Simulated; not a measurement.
# BiOBr (P4/nmm): the gap up the ladder of methods, part 2 of 2

Wanted: a ladder of band gaps for BiOBr (P4/nmm), from density functionals to G0W0.

Density functionals, hybrids and G0W0, plane waves, PAW. Known limits of the many-body steps: finite bands, screening cutoff and k mesh; no spin-orbit coupling in G0W0.

So far. Step 10 (G0W0@HSE06, 4×4×2 mesh, 795 empty bands, screening to …): Over 10 of 12 irreducible mesh points the G0W0 gap is 3.717 eV, from k = (0.000, -0.500, -0.500) to k = (0.000, 0.000, -0.500). The HSE06 gap of this run on the mesh is 3.192 eV. The two states that bound the G0W0 gap lie that far apart at the start, so the correction of the gap is 3.717 − 3.192 = +0.525 eV.

The database entry behind the starting cell differs from later determinations by our own check (0.1 to 0.3 % short, probably kX units), so it need not match the best structure at ambient conditions.

In doubt: masses and optical values from hybrid runs of this build are listed as unsure (step 10), which bears on the screening that GW takes from such a start.

## (12) All levels together

Each gap is the least one over the points named; times are wall times on shared hosts, not benchmarks. A G0W0 time includes the run's own self-consistent start. Runs with listed points see these and the mesh alone, so an edge that moves elsewhere is missed. Rows marked * are further runs, not shown as steps, whose inputs differ from the G0W0 step on the same start in the columns given; solver thresholds can differ too. Symmetry makes (0.000, 0.000, 0.500) and (0.000, 0.000, -0.500) one point.

```csv
level,mesh,"files, cutoff","bands summed, screening",points,gap (eV),valence top,conduction bottom,least direct gap (eV),time
LDA,6×6×4,"soft_2 PAW, 420 eV",-,mesh and listed points,2.043,"(0.000, 0.400, 0.500)","(0.000, 0.000, 0.500)",2.214,5.4 s
PBE,6×6×4,"soft_2 PAW, 420 eV",-,mesh and path,2.167,"(0.000, 0.400, 0.500)","(0.000, 0.000, 0.500)",2.369,6.2 s
PBE+SOC,6×6×4,"soft_2 PAW, 420 eV",-,mesh and listed points,1.850,"(0.000, 0.400, 0.500)","(0.000, 0.000, 0.500)",1.990,4.3 s
r2SCAN,6×6×4,"soft_2 PAW, 500 eV",-,mesh and listed points,2.546,"(0.000, 0.400, 0.500)","(0.000, 0.000, 0.500)",2.760,8.3 s
HSE06,4×4×2,"soft_2 PAW, 420 eV",-,mesh and listed points,3.035,"(0.000, 0.400, 0.500)","(0.000, 0.000, 0.500)",3.278,19 s
PBE0,4×4×2,"soft_2 PAW, 420 eV",-,mesh and listed points,3.708,"(0.000, 0.400, 0.500)","(0.000, 0.000, 0.500)",3.959,18 s
DDH-PBE0,4×4×2,"soft_2 PAW, 420 eV",-,mesh and listed points,3.068,"(0.000, 0.400, 0.500)","(0.000, 0.000, 0.500)",3.298,29 s
G0W0@PBE*,4×4×2,"soft_2 PAW, 420 eV","309, 100 eV",10 of 12 irreducible mesh points,3.083,"(0.000, -0.500, 0.000)","(0.000, 0.000, -0.500)",3.382,6.4 s
G0W0@PBE,4×4×2,"soft_2 PAW, 420 eV","823, 200 eV",10 of 12 irreducible mesh points,3.260,"(0.000, -0.500, -0.500)","(0.000, 0.000, -0.500)",3.522,20 s
G0W0@HSE06,4×4×2,"soft_2 PAW, 420 eV","823, 200 eV",10 of 12 irreducible mesh points,3.717,"(0.000, -0.500, -0.500)","(0.000, 0.000, -0.500)",3.972,81 s
G0W0@r2SCAN,4×4×2,"soft_2 PAW, 500 eV","823, 200 eV",10 of 12 irreducible mesh points,3.460,"(0.000, -0.500, -0.500)","(0.000, 0.000, -0.500)",3.714,24 s
```

## (13) Outcome

```yaml
lda_over_mesh_and_listed_points: 2.043 eV
pbe_over_mesh_and_path: 2.167 eV
pbe_soc_over_mesh_and_listed_points: 1.850 eV
r2scan_over_mesh_and_listed_points: 2.546 eV
hse06_over_mesh_and_listed_points: 3.035 eV
pbe0_over_mesh_and_listed_points: 3.708 eV
ddh_pbe0_over_mesh_and_listed_points: 3.068 eV
g0w0_pbe_823_bands_4x4x2_over_10_of_12_irreducible_mesh_points: 3.260 eV
g0w0_hse06_over_10_of_12_irreducible_mesh_points: 3.717 eV
g0w0_r2scan_over_10_of_12_irreducible_mesh_points: 3.460 eV
known_limits: finite bands, screening cutoff and k mesh; no spin-orbit coupling in G0W0
```

In words: The rows run from 1.850 eV (PBE+SOC) to 3.717 eV (G0W0@HSE06). They differ in mesh, plane-wave cutoff, bands and screening cutoff of G0W0 and the points over which the gap was sought as well as in level, so only pairs that share these are like for like. PBE against LDA: 2.167 − 2.043 = +0.124 eV, with the same mesh, files and cutoff, and both edges at the same k points. PBE+SOC against PBE: 1.850 − 2.167 = −0.317 eV, with the same mesh, set of files (read in its fully relativistic form for the spin-orbit run) and cutoff, and both edges at the same k points. The spin-orbit run sees mesh and listed points alone, so its gap is an upper bound: the coupling can move an edge off these points, and the change over the zone, its sign included where it is small, is not known. PBE0 against HSE06: 3.708 − 3.035 = +0.673 eV, with the same mesh, files and cutoff, and both edges at the same k points. DDH-PBE0 against PBE0: 3.068 − 3.708 = −0.640 eV, with the same mesh, files and cutoff, and both edges at the same k points. G0W0@HSE06 against G0W0@PBE with 823 bands: 3.717 − 3.260 = +0.457 eV, with the same mesh, files and cutoffs, and both edges at the same k points. The dielectric-dependent hybrid took 0.149 of exact exchange, against 0.25 in PBE0. G0W0@PBE (823 bands, 4×4×2) moves the gap of its own start on the mesh by 3.260 − 2.290 = +0.970 eV, between the same two levels. Over mesh and path, PBE puts the valence top at k = (0.000, 0.400, 0.500), where no G0W0 correction was computed. The G0W0 gap over the whole zone is therefore not known from this run; at its settings it can only be equal to or under the 3.260 eV found, and no correction is carried over from another point. For the start itself the gap is 2.167 eV over mesh and path and 2.290 eV on the mesh of the G0W0 run, in runs that differ in mesh (6×6×4 and 4×4×2). G0W0@HSE06 moves the gap of its own start on the mesh by 3.717 − 3.192 = +0.525 eV, between the same two levels. Over mesh and listed points, HSE06 puts the valence top at k = (0.000, 0.400, 0.500), where no G0W0 correction was computed. The G0W0 gap over the whole zone is therefore not known from this run; at its settings it can only be equal to or under the 3.717 eV found, and no correction is carried over from another point. For the start itself the gap is 3.035 eV over mesh and listed points and 3.192 eV on the mesh of the G0W0 run. G0W0@r2SCAN moves the gap of its own start on the mesh by 3.460 − 2.678 = +0.782 eV, between the same two levels. Over mesh and listed points, r2SCAN puts the valence top at k = (0.000, 0.400, 0.500), where no G0W0 correction was computed. The G0W0 gap over the whole zone is therefore not known from this run; at its settings it can only be equal to or under the 3.460 eV found, and no correction is carried over from another point. For the start itself the gap is 2.546 eV over mesh and listed points and 2.678 eV on the mesh of the G0W0 run, in runs that differ in mesh (6×6×4 and 4×4×2). What spin-orbit coupling does to the G0W0 levels was not computed, so no sum with the G0W0 gap is formed. For G0W0@PBE: from 309 bands and 100 eV to 823 bands and 200 eV the gap moves by 3.260 − 3.083 = +0.177 eV; bands and screening cutoff rise together, so their parts are not told apart. The states that bound the gap change along the series, so no limit is drawn and it is not known. The other G0W0 rows are shown at one basis each (823 bands), so their distance from the limit is not known here. The G0W0 runs are scalar-relativistic. No pair of G0W0 runs that differ in the mesh alone is shown (4×4×2 is a supercell whose nearest images lie 16 Å apart), so the error from the mesh is not known here. G0W0 is shown with one set of atomic data (soft_2 PAW), so the error from the files is not known here.

Wall times in the study that this comes from, which may hold more runs than are used here (BiBrO, 6 atoms), all on 1 × NVIDIA H100 80GB HBM3 (shared by up to 3 runs) with 3 threads of AMD EPYC 7R13 (Zen 3), shared host:

| run | level | k-mesh | cutoff | empty bands | screening cutoff | frequencies | wall time |
| --- | --- | --- | --- | --- | --- | --- | --- |
| SCF and bands | PBE | 6×6×4 | 420 eV | – | – | – | 6.2 s |
| G0W0 | PBE | 4×4×2 | 420 eV | 795 | 200 eV | contour deformation | 20 s |
| SCF and bands | HSE06 | 4×4×2 | 420 eV | – | – | – | 19 s |
| SCF and bands | r2SCAN | 6×6×4 | 500 eV | – | – | – | 8.3 s |
| SCF and bands | PBE, spin-orbit | 6×6×4 | 420 eV | – | – | – | 4.3 s |
| G0W0 | PBE | 4×4×2 | 420 eV | 281 | 100 eV | contour deformation | 6.4 s |
| G0W0 | HSE06 | 4×4×2 | 420 eV | 795 | 200 eV | contour deformation | 81 s |
| SCF and bands | PBE0 | 4×4×2 | 420 eV | – | – | – | 18 s |
| SCF and bands | LDA | 6×6×4 | 420 eV | – | – | – | 5.4 s |
| G0W0 | r2SCAN | 4×4×2 | 500 eV | 795 | 200 eV | contour deformation | 24 s |
| SCF and bands | dielectric-dependent PBE0 | 4×4×2 | 420 eV | – | – | – | 29 s |

[Paths, hosts, dates, memory and timing lines, banners, echoed tables and standing remarks are left out of the program output.]

[Logs are printed without paths, hosts, clocks, repeated set-up lines and the standing remarks that a program may print on its own settings, such as how far it seeks lower states.]

[Runs of the session that timed out or met a known fault of the program may be left out.]

[Cells called generated may have been cut or substituted from an entry of the Crystallography Open Database or the Materials Project.]

[Hosts, paths, dates, database ids (printed as entryN), source tags and the programs' standing remarks are cut or masked in the printed files.]

[Where an RPA ε∞ is given, it is that of the G0W0 mesh and is not shown converged in it. Names of k-points follow the symmetry that the program found, which can be lower than the space group named. Band edges on a path are those of the sampled points; other points can move an edge, and change direct to indirect where valleys lie close.]

[Hybrid gaps are those of their k-mesh and are not shown converged in it.]
